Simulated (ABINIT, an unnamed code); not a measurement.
# How the form of the self-energy moves the gap of HgS (P3_221)

Wanted: the gap of HgS (P3_221) under several approximations, with cost.

Program: ABINIT 10.8.3. Level of theory: PBE and many-body steps on it, plane waves. Results are calculated unless marked as measured.

### Step 1. Starting point

It takes space group P3_221 (No. 154, trigonal). Conventional cell: a = 4.431 Å, b = 4.431 Å, c = 9.746 Å, α = 90.00°, β = 90.00°, γ = 120.00°. Nearest to Hg lie 2 S at 2.39 Å. S has 2 Hg at 2.39 Å nearest. Farther neighbours and most contacts between anions are not listed.

The cell and positions are those that the Materials Project relaxed with its own functionals (PBE, PBE+U or r2SCAN), kept fixed. Spin-orbit coupling is left out unless a step names it.

### Step 2. Empty states on the mesh, 3×3×2 mesh, 360 bands

This step: ABINIT 10.8.3; DFT, PBE, plane waves, norm-conserving pseudopotentials.

The sums over transitions need many empty states on a uniform mesh; this step solves for them.

Contents of run.abi:

```
acell 3*1.0 Angstrom
rprim 
  4.430708136521 0.000000000020 0.000000000000
  -2.215354068278 3.837105802972 0.000000000000
  0.000000000000 0.000000000000 9.745591000000
ntypat 2
znucl 80 16
natom 6
typat 1 1 1 2 2 2
xred 
  0.241550000000 -0.000000000000 0.666666666667
  0.758450000000 0.758450000000 -0.000000000000
  0.000000000000 0.241550000000 0.333333333333
  0.543488000000 -0.000000000000 0.166666666667
  0.456512000000 0.456512000000 0.500000000000
  0.000000000000 0.543488000000 0.833333333333
pp_dirpath "pseudos"
pseudos "Hg.upf, S.upf"
ecut 29
ngkpt 3 3 2
nshiftk 1
shiftk 0 0 0
kptopt 1
chksymbreak 0
iscf -2
irdden 1
istwfk *1
nband 360
nbdbuf 32
tolwfr 1e-09
nstep 60
prtvol 0
indata_prefix "in"
outdata_prefix "out"
tmpdata_prefix "tmp"
```

Command:

```
> OMP_NUM_THREADS=1 mpirun -n 6 abinit run.abi > log
```

Numbers of over 12 decimals in the logs are rounded to 6 here.

The log of the run:

```text
.Version 10.8.3 of ABINIT. v10.8.2 released Aug 2026.

 Symmetries : space group P3_2 2 1 (#154); Bravais hP (primitive hexag.)
[... echo of the input left out ...]
== DATASET  1 ==================================================================
-   mpi_nproc: 6, omp_nthreads: 1 (-1 if OMP is not activated)

--- !DatasetInfo
iteration_state: {dtset: 1, }
dimensions: {natom: 6, nkpt: 6, mband: 360, nsppol: 1, nspinor: 1, nspden: 1, mpw: 8400, }
cutoff_energies: {ecut:  29.0, pawecutdg:  -1.0, }
[...]
3.08514    3.10074    3.10398    3.10398    3.10843    3.11948    3.11952    3.14131
   3.14927    3.14947    3.15694    3.15891    3.16062    3.16685    3.17538    3.17680
 prteigrs : prtvol=0 or 1, do not print more k-points.

== END DATASET(S) ==============================================================
================================================================================

 -outvars: echo values of variables after computation  --------
            nband         360
             nkpt           6
          spgroup         154
 [... the other variables as echoed above ...]

 Calculation completed.
```

Elapsed: 5.3 min, on 6 MPI ranks of Intel Xeon Platinum 8223CL at 3.00GHz (Skylake/Cascade Lake), shared host; peak memory 0.88 GiB; 32 min of CPU time.

Numbers from this step:

```yaml
gap: 1.682 eV
k_of_the_valence_top: 0, 0, 0.5
k_of_the_conduction_bottom: 0, 0, 0
least_direct_gap: 1.694 eV
k_points_computed: 6
lowest_point_of_the_top_converged_band_above_the_valence_top: 77.2643 eV
```

On this mesh the gap is 1.682 eV.

The density comes from a self-consistent run that is not shown.

### Step 3. Screening, 3×3×2 mesh, 157 bands, screening to 114.3 eV

The RPA dielectric matrix is built and inverted for each q.

This step: RPA screening on PBE, plane waves, norm-conserving pseudopotentials.

run.abi: that of step 2 with these lines changed.

```diff
@@ -24,10 +24,11 @@
 chksymbreak 0
-iscf -2
-irdden 1
 istwfk *1
-nband 360
-nbdbuf 32
-tolwfr 1e-09
-nstep 60
-prtvol 0
+occopt 1
+irdwfk 1
+optdriver 3
+nband 157
+ecuteps 4.2
+inclvkb 2
+awtr 1
+symchi 1
 indata_prefix "in"
```

Command:

```
> OMP_NUM_THREADS=1 mpirun -n 8 abinit run.abi > log
```

The log of the run:

```text
.Version 10.8.3 of ABINIT. v10.8.2 released Aug 2026.

 Symmetries : space group P3_2 2 1 (#154); Bravais hP (primitive hexag.)
[... echo of the input left out ...]
== DATASET  1 ==================================================================
-   mpi_nproc: 8, omp_nthreads: 1 (-1 if OMP is not activated)

--- !DatasetInfo
iteration_state: {dtset: 1, }
dimensions: {natom: 6, nkpt: 6, mband: 157, nsppol: 1, nspinor: 1, nspden: 1, mpw: 8400, }
cutoff_energies: {ecut:  29.0, pawecutdg:  -1.0, }
electrons: {nelect:   7.80000000E+01, charge:   0.00000000E+00, occopt:   1.00000000E+00, tsmear:   1.00000000E-02, }

 SCREENING: Calculation of the susceptibility and dielectric matrices

 Based on a program developped by R.W. Godby, V. Olevano, G. Onida, and L. Reining.
 Incorporated in ABINIT by V. Olevano, G.-M. Rignanese, and M. Torrent.
.Using double precision arithmetic ; gwpc =  8

[... cell and pseudopotentials left out ...]
--------------------------------------------------------------------------------

 ==== K-mesh for the wavefunctions ====
 Number of points in the irreducible wedge :     6
[... list of points left out ...]
 Together with  6 symmetry operations and time-reversal symmetry
 yields    18 points in the full Brillouin Zone.

 ==== Q-mesh for the screening function ====
 Number of points in the irreducible wedge :     6
[... list of points left out ...]
 Together with  6 symmetry operations and time-reversal symmetry
 yields    18 points in the full Brillouin Zone.

 setmesh: FFT mesh size selected  =    30x   30x   72
          total number of points  =        64800

 vcoul_init : cutoff-mode = AUXILIARY_FUNCTION
 q-points for optical limit:   1
     1)      0.000010    0.000020    0.000030

- screening: taking advantage of time-reversal symmetry
- Maximum band index for partially occupied states nbvw = 39
- Remaining bands to be divided among processors   nbcw = 118
- Number of bands treated by each node ~14

 Number of electrons calculated from density =   78.0000; Expected =   78.0000
 average of density, n =  0.069761
 r_s =    1.5070
 omega_plasma =   25.4778 [eV]

 calculating chi0 at frequencies [eV] :
  1    0.000000E+00    0.000000E+00
  2    0.000000E+00    2.547781E+01

--------------------------------------------------------------------------------
  q-point number  1        q = ( 0.000000, 0.000000, 0.000000) [r.l.u.]
--------------------------------------------------------------------------------
[... chi0 elements left out ...]
 For q-point:  0.000010 0.000020 0.000030
  dielectric constant =   6.3295
  dielectric constant without local fields =   7.7796

  Average fulfillment of the sum rule on Im[epsilon] for q-point    1 :     56.80  [%]
[... wings left out ...]
  q-point number  2        q = ( 0.333333, 0.000000, 0.000000) [r.l.u.]
--------------------------------------------------------------------------------
[... chi0 elements left out ...]
  Average fulfillment of the sum rule on Im[epsilon] for q-point    2 :     58.77  [%]

 [... 4 further q-points ...]
```

Wall time 2.6 min (8 MPI ranks); peak memory 4.3 GiB; 20 min of CPU time.

Numbers from this step:

```
ε∞ with local fields, on this mesh, along the program's q direction : 6.330
the same without local fields                                       : 7.780
plasma frequency                                                    : 25.48 eV
plane waves in the screening matrix                                 : 461
```

Local fields lower ε∞ by 19 %. On a Γ-centred mesh this coarse the value itself is usually too large, while a short band sum pulls it down.

### Step 4. G0W0, Godby-Needs plasmon pole

The self-energy is evaluated for the states that the input lists, and the levels follow from it, in one-shot runs by the linearised quasiparticle equation.

This step: G0W0 on PBE, plane waves, norm-conserving pseudopotentials.

run.abi: that of step 3 with these lines changed.

```diff
@@ -27,8 +27,17 @@
 irdwfk 1
-optdriver 3
+optdriver 4
 nband 157
+gwcalctyp 0
+ecutsigx 29
+symsigma 1
+nkptgw 2
+kptgw 
+  0.0000000000 0.0000000000 0.5000000000
+  0.0000000000 0.0000000000 0.0000000000
+bdgw 
+  38 41
+  38 42
 ecuteps 4.2
-inclvkb 2
-awtr 1
-symchi 1
+irdscr 1
+ppmodel 1
 indata_prefix "in"
```

The log of the run:

```text
.Version 10.8.3 of ABINIT. v10.8.2 released Aug 2026.

 Symmetries : space group P3_2 2 1 (#154); Bravais hP (primitive hexag.)
[... echo of the input left out ...]
== DATASET  1 ==================================================================
-   mpi_nproc: 8, omp_nthreads: 1 (-1 if OMP is not activated)

--- !DatasetInfo
iteration_state: {dtset: 1, }
dimensions: {natom: 6, nkpt: 6, mband: 157, nsppol: 1, nspinor: 1, nspden: 1, mpw: 8400, }
cutoff_energies: {ecut:  29.0, pawecutdg:  -1.0, }
electrons: {nelect:   7.80000000E+01, charge:   0.00000000E+00, occopt:   1.00000000E+00, tsmear:   1.00000000E-02, }

 SIGMA: Calculation of the GW corrections

 Based on a program developped by R.W. Godby, V. Olevano, G. Onida, and L. Reining.
 Incorporated in ABINIT by V. Olevano, G.-M. Rignanese, and M. Torrent.
.Using double precision arithmetic ; gwpc =  8

[... cell and pseudopotentials left out ...]
--------------------------------------------------------------------------------

 ==== K-mesh for the wavefunctions ====
 Number of points in the irreducible wedge :     6
[... list of points left out ...]
 Together with  6 symmetry operations and time-reversal symmetry
 yields    18 points in the full Brillouin Zone.

 ==== Q-mesh for screening function ====
 Number of points in the irreducible wedge :     6
[... list of points left out ...]
 Together with  6 symmetry operations and time-reversal symmetry
 yields    18 points in the full Brillouin Zone.

 vcoul_init : cutoff-mode = AUXILIARY_FUNCTION
 q-points for optical limit:   1
     1)      0.000010    0.000020    0.000030
 setmesh: FFT mesh size selected  =    36x   36x   90
          total number of points  =       116640

 Number of electrons calculated from density =   78.0000; Expected =   78.0000
 average of density, n =  0.069761
 r_s =    1.5070
 omega_plasma =   25.4778 [eV]

 === KS Band Gaps ===
  >>>> For spin  1
   Minimum direct gap =   1.6939 [eV], located at k-point      :   0.0000  0.0000  0.0000
   Fundamental gap    =   1.6820 [eV], Top of valence bands at :   0.0000  0.0000  0.5000
                                       Bottom of conduction at :   0.0000  0.0000  0.0000
 SIGMA fundamental parameters:
 PLASMON POLE MODEL  1
 number of plane-waves for SigmaX                 8355
 number of plane-waves for SigmaC and W            461
 number of plane-waves for wavefunctions          8355
 number of bands                                   157
 number of independent spin polarizations            1
 number of spinorial components                      1
 number of k-points in IBZ                           6
 number of q-points in IBZ                           6
 number of symmetry operations                       6
 number of k-points in BZ                           18
 number of q-points in BZ                           18
 number of frequencies for dSigma/dE                 9
 frequency step for dSigma/dE [eV]                0.25
 number of omega for Sigma on real axis              0
 max omega for Sigma on real axis  [eV]           0.00
 zcut for avoiding poles [eV]                     0.10

 EPSILON^-1 parameters (SCR file):
 dimension of the eps^-1 matrix on file            461
 dimension of the eps^-1 matrix used               461
 number of plane-waves for wavefunctions          8355
 number of bands                                   157
 number of q-points in IBZ                           6
 number of frequencies                               2
 number of real frequencies                          1
 number of imag frequencies                          1

 matrix elements of self-energy operator (all in [eV])

 Perturbative Calculation

--- !SelfEnergy_ee
iteration_state: {dtset: 1, }
kpoint     : [   0.000,    0.000,    0.500, ]
spin       : 1
KS_gap     :    2.460
QP_gap     :    3.574
Delta_QP_KS:    1.114
data: !SigmaeeData |
     Band     E0 <VxcDFT>   SigX SigC(E0)      Z dSigC/dE  Sig(E)    E-E0       E
       38   3.629 -14.222 -17.148   2.623   0.781  -0.280 -14.459  -0.237   3.393
       39   3.629 -14.222 -17.148   2.623   0.781  -0.280 -14.459  -0.237   3.393
       40   6.089 -13.891 -10.136  -2.661   0.803  -0.246 -13.013   0.878   6.967
       41   6.089 -13.891 -10.136  -2.661   0.803  -0.246 -13.013   0.878   6.967

--- !SelfEnergy_ee
iteration_state: {dtset: 1, }
kpoint     : [   0.000,    0.000,    0.000, ]
spin       : 1
KS_gap     :    1.694
QP_gap     :    2.746
Delta_QP_KS:    1.052
data: !SigmaeeData |
     Band     E0 <VxcDFT>   SigX SigC(E0)      Z dSigC/dE  Sig(E)    E-E0       E
       38   3.618 -14.136 -17.051   2.615   0.781  -0.281 -14.370  -0.234   3.384
       39   3.618 -14.136 -17.051   2.615   0.781  -0.281 -14.370  -0.234   3.384
       40   5.311 -14.417 -11.225  -2.174   0.804  -0.244 -13.599   0.818   6.130
       41   7.068 -11.664  -7.638  -3.113   0.813  -0.229 -10.921   0.743   7.810
       42   7.068 -11.664  -7.638  -3.113   0.813  -0.229 -10.921   0.743   7.810

== END DATASET(S) ==============================================================
================================================================================

 -outvars: echo values of variables after computation  --------
           etotal      0.0000000000E+00
            nband         157
             nkpt           6
          spgroup         154
 [... the other variables as echoed above ...]

 Calculation completed.
```

Wall time 19 s (8 MPI ranks); peak memory 2.6 GiB.

Numbers from this step:

```yaml
g0w0_gap_on_the_points_computed: 2.737 eV
starting_gap_on_the_mesh: 1.682 eV
k_of_the_valence_top: 0, 0, 0.5
k_of_the_conduction_bottom: 0, 0, 0
z_at_the_valence_top: 0.781
z_at_the_conduction_bottom: 0.804
least_direct_g0w0_gap_on_the_computed_points: 2.746 eV
```

The gap on the mesh goes from 1.68 eV to 2.74 eV, a correction of +1.06 eV.

### Step 5. G0W0, Engel-Farid plasmon pole

run.abi: that of step 4 with these lines changed.

```diff
@@ -41,3 +41,3 @@
 irdscr 1
-ppmodel 1
+ppmodel 4
 indata_prefix "in"
```

The log of the run:

```text
.Version 10.8.3 of ABINIT. v10.8.2 released Aug 2026.

 Symmetries : space group P3_2 2 1 (#154); Bravais hP (primitive hexag.)
[... echo of the input left out ...]
== DATASET  1 ==================================================================
-   mpi_nproc: 8, omp_nthreads: 1 (-1 if OMP is not activated)

--- !DatasetInfo
iteration_state: {dtset: 1, }
dimensions: {natom: 6, nkpt: 6, mband: 157, nsppol: 1, nspinor: 1, nspden: 1, mpw: 8400, }
cutoff_energies: {ecut:  29.0, pawecutdg:  -1.0, }
electrons: {nelect:   7.80000000E+01, charge:   0.00000000E+00, occopt:   1.00000000E+00, tsmear:   1.00000000E-02, }

 SIGMA: Calculation of the GW corrections

 Based on a program developped by R.W. Godby, V. Olevano, G. Onida, and L. Reining.
 Incorporated in ABINIT by V. Olevano, G.-M. Rignanese, and M. Torrent.
.Using double precision arithmetic ; gwpc =  8

[... cell and pseudopotentials left out ...]
--------------------------------------------------------------------------------

 ==== K-mesh for the wavefunctions ====
 Number of points in the irreducible wedge :     6
[... list of points left out ...]
 Together with  6 symmetry operations and time-reversal symmetry
 yields    18 points in the full Brillouin Zone.

 ==== Q-mesh for screening function ====
 Number of points in the irreducible wedge :     6
[... list of points left out ...]
 Together with  6 symmetry operations and time-reversal symmetry
 yields    18 points in the full Brillouin Zone.

 vcoul_init : cutoff-mode = AUXILIARY_FUNCTION
 q-points for optical limit:   1
     1)      0.000010    0.000020    0.000030
 setmesh: FFT mesh size selected  =    36x   36x   90
          total number of points  =       116640

 Number of electrons calculated from density =   78.0000; Expected =   78.0000
[...]
number of omega for Sigma on real axis              0
 max omega for Sigma on real axis  [eV]           0.00
 zcut for avoiding poles [eV]                     0.10

 EPSILON^-1 parameters (SCR file):
 dimension of the eps^-1 matrix on file            461
 dimension of the eps^-1 matrix used               461
 number of plane-waves for wavefunctions          8355
 number of bands                                   157
 number of q-points in IBZ                           6
 number of frequencies                               2
 number of real frequencies                          1
 number of imag frequencies                          1

 matrix elements of self-energy operator (all in [eV])

 Perturbative Calculation

--- !SelfEnergy_ee
iteration_state: {dtset: 1, }
kpoint     : [   0.000,    0.000,    0.500, ]
spin       : 1
KS_gap     :    2.460
QP_gap     :    3.611
Delta_QP_KS:    1.151
data: !SigmaeeData |
     Band     E0 <VxcDFT>   SigX SigC(E0)      Z dSigC/dE  Sig(E)    E-E0       E
       38   3.629 -14.222 -17.148   2.517   0.786  -0.272 -14.543  -0.321   3.308
       39   3.629 -14.222 -17.148   2.517   0.786  -0.272 -14.543  -0.321   3.308
       40   6.089 -13.891 -10.136  -2.730   0.810  -0.235 -13.061   0.830   6.919
[...]
--- !SelfEnergy_ee
iteration_state: {dtset: 1, }
kpoint     : [   0.000,    0.000,    0.000, ]
spin       : 1
KS_gap     :    1.694
QP_gap     :    2.795
Delta_QP_KS:    1.101
data: !SigmaeeData |
     Band     E0 <VxcDFT>   SigX SigC(E0)      Z dSigC/dE  Sig(E)    E-E0       E
[...]
41   7.068 -11.664  -7.638  -3.185   0.820  -0.220 -10.974   0.689   7.757
       42   7.068 -11.664  -7.638  -3.185   0.820  -0.220 -10.974   0.689   7.757

== END DATASET(S) ==============================================================
================================================================================

 -outvars: echo values of variables after computation  --------
           etotal      0.0000000000E+00
            nband         157
             nkpt           6
          spgroup         154
 [... the other variables as echoed above ...]

 Calculation completed.
```

The job ended after 18 s (8 MPI ranks; peak memory 2.3 GiB; 2.4 min of CPU time).

This step gave:

- G0W0 gap on the points computed: 2.784 eV
- starting gap on the mesh: 1.682 eV
- k of the valence top: 0, 0, 0.5
- k of the conduction bottom: 0, 0, 0
- Z at the valence top: 0.786
- Z at the conduction bottom: 0.812
- least direct G0W0 gap on the computed points: 2.795 eV

Against G0W0 in ABINIT (3×3×2 mesh, 157 bands, screening to 114.3 eV, Godby-Needs plasmon pole), the gap moves by +0.047 eV.

[end of part 1 of 2]

[Paths, hosts, dates, memory and timing lines, banners, echoed tables and standing remarks are left out of the program output.]

[Logs are printed without paths, hosts, clocks, repeated set-up lines and the standing remarks that a program may print on its own settings, such as how far it seeks lower states.]

[Runs of the session that timed out or met a known fault of the program may be left out.]

[Hosts, paths, dates, database ids (printed as entryN), source tags and the programs' standing remarks are cut or masked in the printed files.]

[G0W0 gaps are taken among the corrected bands and points alone; a level outside them can change the order at an edge.]

[Where the unnamed code stands beside ABINIT at settings called matched, ABINIT's density can come from a denser mesh and the files from another edition; pairs whose starting gaps differed by over 0.03 eV were left out, so agreement reads better than it is.]
